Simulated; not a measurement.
# Effective band structure of SrAlSi with a Si vacancy, part 2 of 3

Aim: the bands of SrAlSi with a Si vacancy unfolded onto the small cell's zone, to see what the defect does to them.

DFT, PBEsol, plane-wave PAW, default files, scalar-relativistic.

So far. Step 2 (The host crystal): The run ends at a pressure of -1.34 GPa.

## (4) Effective bands

The supercell folds the bands of 8 small cells together. Projecting each state on the small cell's wave vectors undoes that and gives the initial-state part of what angle-resolved photoemission maps, without matrix elements.

Input file input.yaml:

```yaml
crystal:
  lattice:
    - [0.0, -7.3608352582, -4.77949609]
    - [0.0, -7.3608352582, 4.77949609]
    - [-8.4995604356, 0.0, -4.77949609]
  atoms:
    - { symbol: Sr, position: [0.8755183045, 0.6227742464, 0.748468399] }
    - { symbol: Sr, position: [0.6239867035, 0.8743058474, 0.251531601] }
    - { symbol: Sr, position: [0.7473847272, 0.2473847272, 0.5] }
    - { symbol: Sr, position: [0.2473847272, 0.7473847272, 0.5] }
    - { symbol: Sr, position: [0.3743058474, 0.1239867035, 0.748468399] }
    - { symbol: Sr, position: [0.4992380305, 0.511125424, 0.0] }
    - { symbol: Sr, position: [0.1227742464, 0.3755183045, 0.251531601] }
    - { symbol: Sr, position: [0.011125424, -0.0007619695, 0.0] }
    - { symbol: Si, position: [0.4546639038, 0.7082631854, 0.7535992817] }
    - { symbol: Si, position: [0.2082631854, 0.9546639038, 0.2464007183] }
    - { symbol: Si, position: [0.3393469676, 0.3299624058, 0.4906154382] }
    - { symbol: Si, position: [0.8299624058, 0.8393469676, 0.5093845618] }
    - { symbol: Si, position: [0.9590055422, 0.2065751139, 0.7475695716] }
    - { symbol: Si, position: [0.0842322686, 0.5842322686, 0.0] }
    - { symbol: Si, position: [0.7065751139, 0.4590055422, 0.2524304284] }
    - { symbol: Al, position: [0.6654433416, 0.6681547271, 0.5027113854] }
    - { symbol: Al, position: [0.4276069992, 0.9276069992, 0.0] }
    - { symbol: Al, position: [0.5495684575, 0.2763379079, 0.2267694504] }
    - { symbol: Al, position: [0.037185021, 0.7911369704, 0.2539519494] }
    - { symbol: Al, position: [0.1681547271, 0.1654433416, 0.4972886146] }
    - { symbol: Al, position: [0.2911369704, 0.537185021, 0.7460480506] }
    - { symbol: Al, position: [0.9174658439, 0.4174658439, 0.0] }
    - { symbol: Al, position: [0.7763379079, 0.0495684575, 0.7732305496] }
kpoints:
  mp_grid: { grid: [4, 4, 4] }
scf:
  occupations: { method: fermi_dirac, width: 0.05 }
  n_extra_bands: 29
hamiltonian:
  xc: pbesol
  pseudopotentials: { kind: paw }
output:
  forces: true
  stress: true
  dos:
    projected:
      site_lists:
        Sr: [0, 1, 2, 3, 4, 5, 6, 7]
        Si: [8, 9, 10, 11, 12, 13, 14]
        Al: [15, 16, 17, 18, 19, 20, 21, 22]
    de: 0.05
    e_range: [-30, 12]
    method: { smearing: { sigma: 0.1, scheme: gaussian } }
  eigenstates:
    kpoints:
      - [0.0, 0.0, 0.0]
      - [-0.0625, -0.0625, -0.125]
      - [-0.125, -0.125, -0.25]
      - [-0.1875, -0.1875, -0.375]
      - [-0.25, -0.25, -0.5]
      - [-0.3125, -0.3125, 0.375]
      # [... 36 more points ...]
      - [-0.41666583, -0.41666583, -0.22222167]
      - [-0.499999, -0.499999, -0.166666]
    e_range: [-9.0, 4.0]
    unfold: { supercell_matrix: [[-1, -2, -1], [-1, -2, 1], [-2, 0, -1]] }
```

On the command line:

```console
$ dft run input.yaml --threads 2 --pin off --max-ram 6144MiB --backend cpu --events-out ev --progress --plain --runs-dir out
```

Numbers of over 12 decimals in the logs are rounded to 6 here.

The log of the run:

```text
[...]
Crystal: 23 atoms, lattice volume = 598.047 Å³
Basis set: ecut = 420 eV, 11703 PW (Γ), exchange–correlation on 120×120×144 points (8 copies of the dense FFT grid, shifted against one another)
Bands: 95, of which v1, the nominal top of the filled ones, is band 66 counted from 1 (65 counted from 0)
Symmetry: 4 space group operations
[...]
k-points: 18 of 64 (time reversal used)
[...]
SCF iter   1: F=—  HF=-36492.442763 eV  |F-HF|=—  |Δ(HF+E_count)|=         —  Δρ=3.57e-3  dr2=1.88e-1  ethr=1.77e-3  ⟨swp⟩=11.7  Hψ=11165  notcnv=0  defer=152
[...]
SCF iter   7: F=-36492.384387 eV  HF=-36492.384387 eV  |F-HF|=5.01e-8  |Δ(HF+E_count)|=   1.81e-7  Δρ=2.10e-6  dr2=9.38e-8  ethr=7.58e-11  ⟨swp⟩=16.3  Hψ=12664  notcnv=0
SCF 1 converged in 7 iterations: F = -36492.384387 eV  dr2 = 9.38e-8
[...]
SCF converged after 7 iterations
Free energy (F): -36492.384387 eV
[...]
Internal energy: -36492.291514 eV  (E = F + TS)
E sigma→0 (E₀):  -36492.337951 eV
Entropy (-TS):   -0.092872 eV (-4.038 meV/atom)
Fermi energy:    6.745769 eV
[...]
--- Forces (eV/Å), atoms counted from 1 ---
  atom   1  Sr     0.01756110    -0.00828842    -0.01297165
  atom   2  Sr    -0.01756110    -0.00828842    -0.01297165
  atom   3  Sr     0.00000000     0.01086438     0.00000000
  atom   4  Sr    -0.00000000     0.01086438     0.00000000
  atom   5  Sr     0.01756110    -0.00828842     0.01297165
  atom   6  Sr    -0.00000000     0.00480488     0.01009066
  atom   7  Sr    -0.01756110    -0.00828842     0.01297165
  atom   8  Sr     0.00000000     0.00480488    -0.01009066
  atom   9  Si     0.00981204    -0.01096715     0.00000000
  atom  10  Si    -0.00981204    -0.01096715     0.00000000
  atom  11  Si    -0.00288085     0.01582583     0.00000000
  atom  12  Si     0.00288085     0.01582583     0.00000000
  atom  13  Si    -0.01173701     0.00820205     0.00000000
  atom  14  Si    -0.00000000    -0.01767830     0.00000000
  atom  15  Si     0.01173701     0.00820205     0.00000000
  atom  16  Al    -0.00476560    -0.00704083     0.00000000
  atom  17  Al    -0.00000000    -0.00416998     0.00000000
  atom  18  Al     0.02669337     0.01160591     0.00000000
  atom  19  Al    -0.00568042    -0.01271891     0.00000000
  atom  20  Al     0.00476560    -0.00704083     0.00000000
  atom  21  Al     0.00568042    -0.01271891     0.00000000
  atom  22  Al     0.00000000     0.01386427     0.00000000
  atom  23  Al    -0.02669337     0.01160591     0.00000000
  max |Σ_I F_I| component: 1.47e-5 eV/Å
--- Stress (GPa, compression-positive) ---
       -1.151822      -0.000000      -0.000000
       -0.000000      -0.614248      -0.000000
       -0.000000      -0.000000      -2.105589
  P = ⅓ Tr σ = -1.2906 GPa (-12.906 kbar)
--- Band table (eV; the first three rows and the last of 18) ---
  k-point 0: bands = [... 62 lower, 6.3290, 6.5912, 6.6684, 6.7136, 6.7230, 6.7470, 6.8232, 7.2648, ... 25 higher]
  k-point 1: bands = [... 62 lower, 6.1211, 6.1566, 6.4733, 6.7257, 6.7649, 6.9723, 7.1814, 7.4755, ... 25 higher]
  k-point 2: bands = [... 62 lower, 5.7536, 6.3200, 6.3502, 6.7524, 7.0793, 7.1194, 7.1263, 7.2622, ... 25 higher]
  k-point 17: bands = [... 62 lower, 6.1287, 6.3002, 6.6833, 6.8800, 7.0605, 7.4319, 7.4473, 7.7973, ... 25 higher]
```

It took 4.8 min on 2 threads of Arm Neoverse V2, shared host; peak memory 2 GiB; 9.6 min of CPU time.

Numbers from this step:

* pressure: -1.291 GPa
* zero of energy: Fermi level
* share of occupied states in no projected shell: 0.0214 of the occupied states in the window
* DOS at the Fermi level: 11.21 states/eV/cell

A(k,E), total over k along the path and E. Zero: Fermi level.

Ten even steps from '_' (0.01 eV⁻¹) to '@' (2.95 eV⁻¹), each cell a mean:
```
--==++++**####++::::..::::::----::..++**==++**::____::--::..
++==::--====--::==++==::==**--==++==--%%@@##--________--==::
::::..::++::....::--======++++--::++%%++****..______......--
::------::::::::::....====....::::==%%@@@@##==::::..::..____
........__..::++..__..----::......--::::::::--::::::..______
....----....::::--::--::..--::..::--::::::..::::____________
##**----==--::..::--::......==**##==--====--..::..______....
::::....::::............__..::::::....____......--::::--====
======----------::::::------====--::......::......--==------
======----==::..______..::==========::::::::::::--++==--::::
..::......__::..________::::::....::______..::::++----::..__
____..______..::______::::__..____..::______::==..____::----
____....______..--..::::__::..______::::__..==::________....
______..________..--::......__________::==--..::..__________
______....__________......______________________....________
________::......::::::::________________________::::::::::::
________..--------::::..__________________________......::::
____________________________________________________________
____________________________________________________________
__________....::::::::____________________________......::::
________::::::::......--..____________________..--::::::....
______::..______________::::____________..::--::____________
```
Columns: k along the path (Å⁻¹) from 0 to 4.34 (not evenly spaced); rows upwards: E (eV) from -8.7 to 3.47.

Peaks of A(k,E) at the labelled points: for each region the eleven nearest the zero at most, each over 6 % of that point's highest, less those above the energy where the solved bands run out; weight and spread sum the levels within three half widths or 0.3 eV, so near peaks share levels. Peaks of the spectral function, the first 40 of 53 rows:

| point | weight on | E (eV) | A (1/eV) | weight near the peak | rms spread of levels (eV) |
| --- | --- | --- | --- | --- | --- |
| Γ | total | -2.08 | 0.593 | 0.607 | 0.307 |
| Γ | total | -1.48 | 2.837 | 1.564 | 0.09 |
| Γ | total | -0.12 | 3.095 | 2.095 | 0.162 |
| Γ | total | 1.34 | 1.671 | 0.748 | 0.049 |
| Γ | total | 2.52 | 1.301 | 1.393 | 0.295 |
| Γ | total | 2.96 | 2.407 | 1.573 | 0.175 |
| M | total | -4.54 | 0.23 | 0.078 | 0 |
| M | total | -3.04 | 0.178 | 0.101 | 0.241 |
| M | total | -1.82 | 1.637 | 1.108 | 0.191 |
| M | total | -1.36 | 1.826 | 1.249 | 0.2 |
| M | total | -0.42 | 1.652 | 1.165 | 0.193 |
| M | total | -0.06 | 1.336 | 1.326 | 0.251 |
| M | total | 1.08 | 0.45 | 0.143 | 0.087 |
| M | total | 1.66 | 1.25 | 0.808 | 0.216 |
| M | total | 2.1 | 0.943 | 0.863 | 0.263 |
| M | total | 2.82 | 1.738 | 1.662 | 0.193 |
| M | total | 3.14 | 2.894 | 2.388 | 0.227 |
| K | total | -7.42 | 1.441 | 0.757 | 0.095 |
| K | total | -5.46 | 1.531 | 1.014 | 0.153 |
| K | total | -5.18 | 1.063 | 1.034 | 0.161 |
| K | total | -3.88 | 1.781 | 0.889 | 0.062 |
| K | total | -1.02 | 1.255 | 0.77 | 0.18 |
| K | total | 0.14 | 2.34 | 1.206 | 0.11 |
| K | total | 1.82 | 0.574 | 0.679 | 0.263 |
| K | total | 2.2 | 1.35 | 0.985 | 0.24 |
| K | total | 2.68 | 2.23 | 1.306 | 0.131 |
| K | total | 3.32 | 0.916 | 0.523 | 0.217 |
| A | total | -3.96 | 2.103 | 0.999 | 0.028 |
| A | total | -1.54 | 1.079 | 0.647 | 0.133 |
| A | total | -0.02 | 1.745 | 1.103 | 0.112 |
| A | total | 1.56 | 4.27 | 2.478 | 0.149 |
| A | total | 2.64 | 4.098 | 2.44 | 0.169 |
| A | total | 3.44 | 2.027 | 1.095 | 0.178 |
| L | total | -7.7 | 1.436 | 0.723 | 0.049 |
| L | total | -5.52 | 0.795 | 0.508 | 0.192 |
| L | total | -5.06 | 1.293 | 0.615 | 0.045 |
| L | total | -4.42 | 0.369 | 0.125 | 0 |
| L | total | -2.08 | 1.621 | 1.555 | 0.2 |
| L | total | -1.72 | 2.109 | 1.651 | 0.211 |
| L | total | -1.04 | 2.177 | 1.037 | 0.064 |

The DOS has structure finer than the step of the table below, so its rows give means over 1 eV, whole bins alone (the curve runs from -19.2 to 3.23 eV). Peaks (eV: height): total -17.3: 192, -1.5: 26.4; Si 3p -5.6: 4.53, -1.5: 15.4, -0.3: 3.13; Al 3p -2.1: 5.71, -1.5: 8.63, -0.6: 7.84, 0.1: 5.30; Al 3s -8.2: 1.91, -5.6: 4.74, -0.5: 1.55, 1.8: 1.59; Si 3s -8.2: 5.59, -7.8: 8.00, 1.8: 1.24.

* holds the states left over by the projection beside any projected weight of its own. DOS against E, zero at the Fermi level; means over each step; 7 of 9 lines; values in states/eV/cell:

| E (eV) | total | Si 3p | Al 3p | Al 3s | Si 3s | Sr 4d* | Sr 5s |
| --- | --- | --- | --- | --- | --- | --- | --- |
| -18 | 1.34 | 0.0108 | 0.0217 | 0.00545 | 0.00255 | 0 | 0.00228 |
| -17 | 46.7 | 0.263 | 0.482 | 0.0771 | 0.0360 | 0 | 0.0643 |
| -16 | 0 | 0 | 0 | 0 | 0 | 0 | 0 |
| -15 | 0 | 0 | 0 | 0 | 0 | 0 | 0 |
| -14 | 0 | 0 | 0 | 0 | 0 | 0 | 0 |
| -13 | 0 | 0 | 0 | 0 | 0 | 0 | 0 |
| -12 | 0 | 0 | 0 | 0 | 0 | 0 | 0 |
| -11 | 0 | 0 | 0 | 0 | 0 | 0 | 0 |
| -10 | 0.00327 | 0 | 5.9e-5 | 8.4e-4 | 0.00138 | 0 | 9.5e-4 |
| -9 | 4.03 | 0.110 | 0.381 | 1.01 | 1.89 | 0.00974 | 0.554 |
| -8 | 9.41 | 0.318 | 2.23 | 1.26 | 5.09 | 0.0395 | 0.329 |
| -7 | 0.549 | 0.00792 | 0.170 | 0.0249 | 0.332 | 0.00264 | 0.00365 |
| -6 | 2.19 | 0.943 | 0.0961 | 0.969 | 0.0351 | 0.0162 | 0.104 |
| -5 | 6.95 | 2.89 | 0.726 | 2.53 | 0.452 | 0.0643 | 0.208 |
| -4 | 4.59 | 1.79 | 1.00 | 0.999 | 0.406 | 0.0591 | 0.299 |
| -3 | 9.55 | 4.34 | 3.24 | 0.633 | 0.333 | 0.151 | 0.736 |
| -2 | 14.9 | 8.21 | 4.75 | 0.451 | 0.196 | 0.436 | 0.639 |
| -1 | 9.70 | 4.09 | 4.10 | 0.297 | 0.0850 | 0.722 | 0.299 |
| 0 | 11.4 | 2.31 | 4.83 | 0.932 | 0.326 | 2.37 | 0.602 |
| 1 | 9.55 | 1.72 | 2.83 | 0.886 | 0.587 | 2.89 | 0.614 |
| 2 | 13.5 | 1.86 | 3.51 | 1.19 | 0.894 | 4.85 | 1.15 |

Simulated valence spectra by photon energy, shown to 13 eV, since a deeper line would dwarf them at some energies; the 100 % can be that line's tail at the edge; this run's widths, added to any smearing of the DOS itself: Gaussian 0.35 eV, Lorentzian 0.05 eV. The intensity by binding energy, zero at the Fermi level; values in % of the maximum within 13 eV:

| binding energy (eV) | 21.2 eV | 150 eV | 1486.7 eV | 5950 eV |
| --- | --- | --- | --- | --- |
| -1.0 | 0.497 | 0.383 | 0.301 | 0.216 |
| -0.5 | 1.56 | 0.951 | 0.712 | 0.471 |
| 0.0 | 54.5 | 26.2 | 19.8 | 12.2 |
| 0.5 | 87.1 | 52.2 | 38.3 | 25.2 |
| 1.0 | 24.9 | 22.2 | 11.1 | 5.54 |
| 1.5 | 76.7 | 98.5 | 42.8 | 17.9 |
| 2.0 | 47.9 | 74.9 | 36.2 | 20.6 |
| 2.5 | 35.8 | 60.5 | 33.8 | 23.2 |
| 3.0 | 24.8 | 45.4 | 26.5 | 19.7 |
| 3.5 | 17.6 | 33.0 | 24.3 | 20.8 |
| 4.0 | 12.7 | 23.9 | 22.2 | 19.2 |
| 4.5 | 13.9 | 26.5 | 26.3 | 22.9 |
| 5.0 | 19.3 | 37.5 | 37.0 | 31.7 |
| 5.5 | 23.9 | 45.8 | 46.3 | 40.2 |
| 6.0 | 2.23 | 4.30 | 4.49 | 3.97 |
| 6.5 | 0.363 | 0.774 | 1.04 | 0.989 |
| 7.0 | 0.601 | 1.51 | 2.30 | 2.28 |
| 7.5 | 13.9 | 37.3 | 57.5 | 57.3 |
| 8.0 | 21.6 | 56.5 | 88.3 | 88.9 |
| 8.5 | 15.7 | 40.2 | 65.7 | 67.6 |
| 9.0 | 9.59 | 24.4 | 42.6 | 45.8 |
| 9.5 | 1.18 | 3.01 | 5.53 | 6.11 |
| 10.0 | 0.144 | 0.399 | 0.848 | 0.886 |
| 10.5 | 0.0850 | 0.260 | 0.652 | 0.680 |
| 11.0 | 0.0603 | 0.212 | 0.620 | 0.647 |
| 11.5 | - | 0.194 | 0.649 | 0.680 |
| 12.0 | - | 0.193 | 0.721 | 0.759 |
| 12.5 | - | 0.205 | 0.839 | 0.885 |

Maxima picked by a test of local sharpness, so broad peaks and shoulders can be missing; peaks within 0.45 eV of a curve's cut are left out. Valence peaks, by row:

| photon energy (eV) | binding energy (eV) | height (% of the maximum within 13 eV) | main shell | its share (%) |
| --- | --- | --- | --- | --- |
| 21.2 | 7.8 | 24.31 | Si 3s | 57.88 |
| 21.2 | 5.4 | 25.26 | Si 3p | 39.75 |
| 21.2 | 1.5 | 77.79 | Sr 4d* | 49.41 |
| 21.2 | 0.3 | 100 | Sr 4d* | 81.64 |
| 150 | 17.3 | 841.8 | Sr 4p | 98.94 |
| 150 | 7.8 | 64.51 | Si 3s | 71.39 |
| 150 | 5.4 | 48.56 | Si 3p | 49.45 |
| 150 | 1.5 | 100 | Si 3p | 72.52 |
| 150 | 0.35 | 55.22 | Al 3p | 35.43 |
| 1487 | 17.3 | 4442 | Sr 4p | 99.87 |
| 1487 | 7.8 | 100 | Si 3s | 84.19 |
| 1487 | 5.4 | 48.76 | Al 3s | 66.78 |
| 1487 | 3.15 | 27.32 | Si 3p | 33.89 |
| 1487 | 2.5 | 34.03 | Si 3p | 40.29 |
| 1487 | 1.5 | 43.4 | Si 3p | 60.17 |
| 1487 | 0.35 | 41.83 | Al 3s | 27.72 |
| 5950 | 17.3 | 4727 | Sr 4p | 99.9 |
| 5950 | 7.8 | 100 | Si 3s | 86.36 |
| 5950 | 5.4 | 42.19 | Al 3s | 74.29 |
| 5950 | 3.35 | 21.73 | Al 3s | 29.19 |
| 5950 | 2.5 | 23.41 | Sr 5s | 28.71 |
| 5950 | 0.4 | 27.32 | Al 3s | 40.65 |

The intensity has structure finer than the step of the table below, so its rows give means over 1 eV, whole bins alone (the curve runs from -19.2 to 1.43 eV). Peaks (eV: height): Si K-beta -1.7: 99.9; Si K-beta, E along x -5.3: 52.1, -2.3: 67.7; Si K-beta, E along y -5.3: 51.4, -2.2: 71.4; Si K-beta, E along z -1.6: 176; Si L2,3 -7.8: 99.3.

Shapes are the site's partial DOS without matrix elements, which overweights lines from ligand s bands. The intensity by emission energy less the core level's binding energy, zero at the Fermi level; means over each step; 7 of 10 lines; values in % of the unpolarised maximum:

| emission energy less the core level's binding energy (eV) | Si K-beta | Si K-beta, E along x | Si K-beta, E along y | Si K-beta, E along z | Si L2,3 | Al K-beta | Al K-beta, E along x |
| --- | --- | --- | --- | --- | --- | --- | --- |
| -18 | 1.12 | 0.914 | 0.922 | 1.53 | 0.182 | 3.34 | 2.83 |
| -17 | 2.12 | 1.74 | 1.74 | 2.87 | 0.507 | 6.61 | 5.61 |
| -16 | 0.350 | 0.318 | 0.317 | 0.415 | 0.00652 | 0.762 | 0.691 |
| -15 | 0.227 | 0.224 | 0.225 | 0.231 | 0.00715 | 0.388 | 0.389 |
| -14 | 0.233 | 0.240 | 0.241 | 0.217 | 0.00953 | 0.367 | 0.395 |
| -13 | 0.271 | 0.287 | 0.288 | 0.237 | 0.0138 | 0.427 | 0.484 |
| -12 | 0.337 | 0.367 | 0.367 | 0.275 | 0.0223 | 0.564 | 0.672 |
| -11 | 0.449 | 0.507 | 0.508 | 0.332 | 0.0439 | 0.866 | 1.10 |
| -10 | 0.724 | 0.876 | 0.877 | 0.418 | 0.811 | 1.97 | 2.70 |
| -9 | 2.23 | 3.06 | 3.06 | 0.563 | 33.7 | 11.5 | 17.0 |
| -8 | 4.06 | 5.69 | 5.74 | 0.755 | 82.4 | 35.0 | 52.1 |
| -7 | 3.21 | 4.28 | 4.28 | 1.07 | 12.7 | 12.4 | 17.8 |
| -6 | 15.3 | 22.1 | 22.0 | 1.77 | 1.09 | 6.69 | 9.06 |
| -5 | 32.2 | 46.4 | 46.5 | 3.63 | 7.57 | 16.6 | 22.7 |
| -4 | 29.4 | 37.3 | 36.3 | 14.6 | 7.35 | 28.4 | 32.5 |
| -3 | 54.2 | 56.3 | 55.4 | 50.8 | 5.85 | 66.2 | 68.7 |
| -2 | 88.7 | 65.8 | 67.2 | 133 | 3.43 | 94.0 | 85.0 |
| -1 | 54.4 | 31.2 | 31.8 | 100 | 1.80 | 85.5 | 47.0 |
| 0 | 18.3 | 12.6 | 13.9 | 27.5 | 2.93 | 56.1 | 24.5 |

(Continued in part 3 of 3.)

[Logs are printed without paths, hosts, clocks, repeated set-up lines and the standing remarks that a program may print on its own settings, such as how far it seeks lower states.]

[Hosts, paths, dates, database ids (printed as entryN), source tags and the programs' standing remarks are cut or masked in the printed files.]

[Maps of the electrostatic potential energy from the program leave out the sawtooth potential of an applied field or a dipole correction, so their vacuum need not be flat; work functions include it.]
